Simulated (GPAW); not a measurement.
**A GW run on MgSe (F-43m) in GPAW, with inputs changed**

A base run on MgSe (F-43m), then changed inputs.

Calculated with GPAW 26.7.0; LDA and many-body steps on it, plane waves.

### Step 1. The starting structure

The structure is cubic, space group F-43m (No. 216). Conventional cell: a = 5.938 Å, b = 5.938 Å, c = 5.938 Å, α = 90.00°, β = 90.00°, γ = 90.00°. Nearest to Mg lie 4 Se at 2.57 Å. Se has 4 Mg at 2.57 Å nearest. Farther neighbours and most contacts between anions are not listed.

Structure file:

```xyz
2
Lattice="0.0000 2.9689 2.9689 2.9689 0.0000 2.9689 2.9689 2.9689 0.0000" Properties=species:S:1:pos:R:3 pbc="T T T"
Mg    0.0000    0.0000    0.0000
Se    1.4845    1.4845    1.4845
```

The cell and positions are those that the Materials Project relaxed with its own functionals (PBE, PBE+U or r2SCAN), kept fixed. This is not the form that MgSe usually takes at ambient conditions.

### Step 2. Base

This step: GPAW 26.7.0; G0W0 on LDA, plane waves, PAW.

Now the one-shot GW correction: screening in the RPA, then the self-energy of the levels asked for.

run.py reads:

```python
import json
import numpy as np
from gpaw.mpi import world
from gpaw.response.g0w0 import G0W0

gw = G0W0('full.gpw',
    filename='gw',
    kpts=[0],
    bands=(6, 10),
    ecut=75,
    nbands=77,
    integrate_gamma='WS',
    ppa=True)
gw.calculate()
res = {mode: {k: v for k, v in r.items() if k != 'sigma_eskwn'}
       for mode, r in gw.all_results.items()}

if world.rank == 0:
    with open('result.json', 'w') as f:
        json.dump(res, f, default=lambda x: x.tolist())
```

The run is started by

```
$ mpirun -n 4 gpaw python run.py
```

Numbers of over 12 decimals in the logs are rounded to 6 here.

The log of the run:

```text
Using integrator: PointIntegrator
FrequencyGridDescriptor(from 0.000+0.000j to 0.000+27.211j eV, 2 points)
Nonperiodic BCs:  [False False False]
Using integrator: PointIntegrator
FrequencyGridDescriptor(from 0.000+0.000j to 0.000+27.211j eV, 2 points)
Nonperiodic BCs:  [False False False]
  ___  _ _ _
 |   || | | |
 | | || | | |
 |__ ||_____|
 |___|

BZ k-points: Symmetries present (total): 24

  [... matrices ...]
64 k-points: 4 x 4 x 4 Monkhorst-Pack grid + [1/8,1/8,1/8]
8 k-points in the irreducible part of the Brillouin zone
       k-points in crystal coordinates                weights
   0:     0.00000000    0.00000000    0.00000000          1/64
   1:     0.25000000    0.25000000    0.00000000          6/64
   2:     0.25000000    0.25000000    0.25000000          8/64
   3:     0.50000000    0.25000000   -0.25000000          6/64
   4:     0.50000000    0.25000000    0.25000000         12/64
   5:     0.50000000    0.50000000    0.00000000          3/64
   6:     0.50000000    0.50000000    0.25000000         24/64
   7:     0.50000000    0.50000000    0.50000000          4/64

Distributing spins, k-points and bands (1 x 1 x 4) over 4 processes
Number of blocks: 1

Quasi particle states:
k-points (IBZ indices): [0]
Band range: (6, 10)
  [... matrices ...]
Computational parameters:
Plane wave cut-off: 75 eV
Number of bands: 77
Coulomb cutoff: None
Broadening: 0.1 eV

fxc modes: GW
Kernel: RPA
Using Godby-Needs plasmon-pole approximation:
  Fitting energy: i*E0, E0 = 1.000 Hartree
Summing all q:

Calculating screened Coulomb potential
No Coulomb truncation
FrequencyGridDescriptor(from 0.000+0.000j to 0.000+27.211j eV, 2 points)
Removing empty qpoint cache files...

Calculating chi0 body with:
    Ground state adapter containing:
    Number of spins: 1
    Number of kpoints: 64
    Number of irreducible kpoints: 8
    Number of completely occupied states: 8
    Number of partially occupied states: 8
    Occupied states memory: 1.130493 M / cpu

    Linear response parametrization:
    q_c: [0.0, 0.0, 0.0]
    Number of frequency points: 2
    Planewave cutoff: 75.0
    Number of bands: 77
    Number of planewaves: 65
    Broadening (eta): 1e-06
    comm.size: 4
    kncomm.size: 4
    blockcomm.size: 1

    Memory estimate of potentially large arrays:
        chi0_wGG: 0.128937 M / cpu
Integrating chi0 body.

Symmetries of q_c:
    Direct symmetries (Uq -> q): 24
    Indirect symmetries (TUq -> q): 24
In total 48 allowed symmetries.

  [... matrices ...]
8 groups of equivalent kpoints. 87.5% reduction.

Integral kind: response function
Integrating chi0 head and wings.

Symmetries of q_c:
    Direct symmetries (Uq -> q): 24
    Indirect symmetries (TUq -> q): 24
In total 48 allowed symmetries.

  [... matrices ...]
8 groups of equivalent kpoints. 87.5% reduction.

Integral kind: response function wings

Calculating chi0 body with:
    Ground state adapter containing:
    Number of spins: 1
    Number of kpoints: 64
    Number of irreducible kpoints: 8
    Number of completely occupied states: 8
    Number of partially occupied states: 8
    Occupied states memory: 1.130493 M / cpu

    Linear response parametrization:
[... the further q-points ...]

Results:
f:      Occupation numbers
eps:     KS-eigenvalues [eV]
vxc:     KS vxc [eV]
exx:     Exact exchange [eV]
sigma:   Self-energies [eV]
dsigma:  Self-energy derivatives
Z:       Renormalization factors
qp:      QP-energies [eV]

k-point 0 (0): (0.000, 0.000, 0.000)                GW
band       f     eps     vxc     exx   sigma  dsigma       Z      qp
                                                                   GW
   6   1.000   1.786 -14.868 -17.469   1.841  -0.264   0.791   1.185
   7   1.000   1.786 -14.868 -17.469   1.841  -0.264   0.791   1.185
   8   0.000   4.198 -11.057  -6.891  -3.146  -0.220   0.820   5.035
   9   0.000   8.802 -10.300  -5.319  -3.908  -0.239   0.807   9.669
```

Run time: 10 s. Hardware: 4 MPI ranks of Arm Neoverse V2, shared host; peak memory 1.1 GiB.

This step gave:

```
G0W0 gap on the points computed              : 3.849 eV
least direct G0W0 gap on the computed points : 3.849 eV
Z at the valence top                         : 0.7912
Z at the conduction bottom                   : 0.8198
starting gap on the mesh                     : 2.412 eV
k of the valence top                         : 0, 0, 0
k of the conduction bottom                   : 0, 0, 0
```

The gap on the mesh goes from 2.41 eV to 3.85 eV, a correction of +1.44 eV.

### Step 3. Treatment of q = 0

Changes to run.py since step 2:

```diff
@@ -9,5 +9,5 @@
     bands=(6, 10),
-    ecut=75,
-    nbands=77,
-    integrate_gamma='WS',
+    ecut=100,
+    nbands=118,
+    integrate_gamma='reciprocal',
     ppa=True)
```

The run is started by

```
$ mpirun -n 4 gpaw python run.py
```

The log of the run:

```text
Using integrator: PointIntegrator
FrequencyGridDescriptor(from 0.000+0.000j to 0.000+27.211j eV, 2 points)
Nonperiodic BCs:  [False False False]
Using integrator: PointIntegrator
FrequencyGridDescriptor(from 0.000+0.000j to 0.000+27.211j eV, 2 points)
Nonperiodic BCs:  [False False False]
  ___  _ _ _
 |   || | | |
 | | || | | |
 |__ ||_____|
 |___|

BZ k-points: Symmetries present (total): 24

  [... matrices ...]
64 k-points: 4 x 4 x 4 Monkhorst-Pack grid + [1/8,1/8,1/8]
8 k-points in the irreducible part of the Brillouin zone
       k-points in crystal coordinates                weights
   0:     0.00000000    0.00000000    0.00000000          1/64
   1:     0.25000000    0.25000000    0.00000000          6/64
   2:     0.25000000    0.25000000    0.25000000          8/64
[...]
6:     0.50000000    0.50000000    0.25000000         24/64
   7:     0.50000000    0.50000000    0.50000000          4/64

Distributing spins, k-points and bands (1 x 1 x 4) over 4 processes
Number of blocks: 1

Quasi particle states:
k-points (IBZ indices): [0]
Band range: (6, 10)
  [... matrices ...]
Computational parameters:
Plane wave cut-off: 100 eV
Number of bands: 118
Coulomb cutoff: None
Broadening: 0.1 eV

fxc modes: GW
Kernel: RPA
Using Godby-Needs plasmon-pole approximation:
  Fitting energy: i*E0, E0 = 1.000 Hartree
Summing all q:

Calculating screened Coulomb potential
No Coulomb truncation
FrequencyGridDescriptor(from 0.000+0.000j to 0.000+27.211j eV, 2 points)
Removing empty qpoint cache files...

Calculating chi0 body with:
    Ground state adapter containing:
    Number of spins: 1
    Number of kpoints: 64
    Number of irreducible kpoints: 8
    Number of completely occupied states: 8
    Number of partially occupied states: 8
    Occupied states memory: 1.130493 M / cpu

    Linear response parametrization:
    q_c: [0.0, 0.0, 0.0]
    Number of frequency points: 2
    Planewave cutoff: 100.0
    Number of bands: 118
    Number of planewaves: 113
    Broadening (eta): 1e-06
    comm.size: 4
    kncomm.size: 4
    blockcomm.size: 1

    Memory estimate of potentially large arrays:
        chi0_wGG: 0.389679 M / cpu
Integrating chi0 body.

Symmetries of q_c:
    Direct symmetries (Uq -> q): 24
    Indirect symmetries (TUq -> q): 24
In total 48 allowed symmetries.

  [... matrices ...]
8 groups of equivalent kpoints. 87.5% reduction.

Integral kind: response function
Integrating chi0 head and wings.

Symmetries of q_c:
    Direct symmetries (Uq -> q): 24
    Indirect symmetries (TUq -> q): 24
In total 48 allowed symmetries.

  [... matrices ...]
8 groups of equivalent kpoints. 87.5% reduction.

Integral kind: response function wings

Calculating chi0 body with:
    Ground state adapter containing:
    Number of spins: 1
    Number of kpoints: 64
    Number of irreducible kpoints: 8
    Number of completely occupied states: 8
    Number of partially occupied states: 8
    Occupied states memory: 1.130493 M / cpu

    Linear response parametrization:
[... the further q-points ...]

Results:
f:      Occupation numbers
eps:     KS-eigenvalues [eV]
vxc:     KS vxc [eV]
exx:     Exact exchange [eV]
sigma:   Self-energies [eV]
dsigma:  Self-energy derivatives
Z:       Renormalization factors
qp:      QP-energies [eV]

k-point 0 (0): (0.000, 0.000, 0.000)                GW
band       f     eps     vxc     exx   sigma  dsigma       Z      qp
                                                                   GW
   6   1.000   1.786 -14.868 -17.469   1.487  -0.253   0.798   0.898
   7   1.000   1.786 -14.868 -17.469   1.487  -0.253   0.798   0.898
   8   0.000   4.198 -11.057  -6.891  -3.076  -0.209   0.827   5.100
   9   0.000   8.802 -10.300  -5.319  -3.781  -0.226   0.816   9.782
```

Wall time 16 s (4 MPI ranks); peak memory 1.1 GiB; 63 s of CPU time.

Numbers from this step:

- G0W0 gap on the points computed: 4.203 eV
- least direct G0W0 gap on the computed points: 4.203 eV
- Z at the valence top: 0.7979
- Z at the conduction bottom: 0.8274
- starting gap on the mesh: 2.412 eV
- k of the valence top: 0, 0, 0
- k of the conduction bottom: 0, 0, 0

Against G0W0 in GPAW (4×4×4 mesh, 77 bands, screening to 75 eV, Godby-Needs plasmon pole), the gap moves by +0.353 eV.

### Step 4. Correction for sheets without truncation

Changes to run.py since step 3:

```diff
@@ -11,4 +11,5 @@
     nbands=118,
-    integrate_gamma='reciprocal',
-    ppa=True)
+    integrate_gamma='sphere',
+    ppa=True,
+    q0_correction=True)
 gw.calculate()
```

The run is started by

```
$ mpirun -n 4 gpaw python run.py
```

The log of the run:

```text
Using integrator: PointIntegrator
FrequencyGridDescriptor(from 0.000+0.000j to 0.000+27.211j eV, 2 points)
Nonperiodic BCs:  [False False False]
Using integrator: PointIntegrator
FrequencyGridDescriptor(from 0.000+0.000j to 0.000+27.211j eV, 2 points)
Nonperiodic BCs:  [False False False]

--- the script ended with ---
AssertionError
```

Wall time 12 s (4 MPI ranks); peak memory 0.54 GiB.

The run stopped with an error after 12 s.

The fault put into this input: correction for sheets without truncation.

### Step 5. Side by side

Times are wall times on 4 MPI ranks of Arm Neoverse V2, shared host, good to a factor of about two.

| run | mesh | bands | screening cutoff (eV) | DFT gap (eV) | gap on the mesh (eV) | direct (eV) | time |
| --- | --- | --- | --- | --- | --- | --- | --- |
| base | 4×4×4 | 77 | 75 | 2.412 | 3.849 | 3.849 | 10 s |
| treatment of q = 0 | 4×4×4 | 118 | 100 | 2.412 | 4.203 | 4.203 | 16 s |

### Step 6. Outcome

| Property | Result |
| --- | --- |
| base | 3.849 eV |
| treatment of q = 0 | 4.203 eV |
| known limits | not at the basis limit; no spin-orbit coupling; coarse k mesh |

In words: Treatment of q = 0: +0.353 eV against base (keys changed: ecut_chi, nbands and integrate_gamma; the shift is their joint effect). Bands and cutoff are finite, so the gap is not at the basis limit. The miss can reach some tenths of an eV and take either sign; the mesh is an error of its own. These stock PAW sets were not made for GW; the filled d or f shell of Se lies in the frozen core, which bears on start and correction. In the G0W0 runs levels were corrected at 1 k point alone, so a gap called «on the mesh» is the least over those, and an edge elsewhere would be missed. The 4×4×4 mesh is coarse for this cell, which bears on the long-range parts of exchange and screening. The many-body steps are scalar-relativistic: spin-orbit coupling is not in them.

[Paths, hosts, dates, memory and timing lines, banners, echoed tables and standing remarks are left out of the program output.]

[Logs are printed without paths, hosts, clocks, repeated set-up lines and the standing remarks that a program may print on its own settings, such as how far it seeks lower states.]

[Runs of the session that timed out or met a known fault of the program may be left out.]

[Hosts, paths, dates, database ids (printed as entryN), source tags and the programs' standing remarks are cut or masked in the printed files.]
